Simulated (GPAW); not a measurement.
Computed results, one entry a study.

### Quasiparticle gap of MgTe (P6_3mc) in GPAW

It takes space group P6_3mc (No. 186, hexagonal). Conventional cell: a = 4.520 Å, b = 4.520 Å, c = 7.330 Å, α = 90.00°, β = 90.00°, γ = 120.00°. Nearest to Mg lie 4 Te at 2.74 to 2.82 Å. Te has 4 Mg at 2.74 to 2.82 Å nearest. Farther neighbours and most contacts between anions are not listed.

```xyz
4
Lattice="4.5200 0.0000 0.0000 -2.2600 3.9144 0.0000 0.0000 0.0000 7.3300" Properties=species:S:1:pos:R:3 pbc="T T T"
Mg    0.0000    2.6096    0.0000
Mg    2.2600    1.3048    3.6650
Te    0.0000    2.6096    2.8220
Te    2.2600    1.3048    6.4870
```

| Quantity | Value |
| --- | --- |
| method | DFT, PBE, plane waves, PAW (and 1 further level or step) |
| program | GPAW 26.7.0 |
| settings of one run | cutoff 450 eV, GPAW PAW setups 1.2.1 data release, 3×3×2 k-mesh, nbands 84 |
| cost | 3 runs, 29 s in all on 4 MPI ranks of Arm Neoverse V2, shared host (the runs of this entry) |
| notes | The cell and positions come from the Crystallography Open Database and are kept as given unless a step says otherwise. Limits: no spin-orbit coupling. Bands and cutoff are finite, so the gap is not at the basis limit. The miss can reach some tenths of an eV and take either sign; the mesh is an error of its own. The 3×3×2 mesh is coarse for this cell, which bears on the long-range parts of exchange and screening. |
| PBE gap | 2.57 eV, direct |
| G0W0 gap on the mesh | 3.51 eV |
| GW settings | 3×3×2 mesh, 74 bands, screening to 40 eV, Godby-Needs plasmon pole |
| known limits | not at the basis limit; no spin-orbit coupling; coarse k mesh |

G0W0 moves the gap on the mesh from 2.57 eV to 3.51 eV (+0.94 eV), with Z of 0.80 and 0.81 at the edges. Only 1 of the mesh's irreducible points was corrected, so a valley elsewhere could overtake.

[Paths, hosts, dates, memory and timing lines, banners, echoed tables and standing remarks are left out of the program output.]

[Logs are printed without paths, hosts, clocks, repeated set-up lines and the standing remarks that a program may print on its own settings, such as how far it seeks lower states.]

[Runs of the session that timed out or met a known fault of the program may be left out.]

[Hosts, paths, dates, database ids (printed as entryN), source tags and the programs' standing remarks are cut or masked in the printed files.]
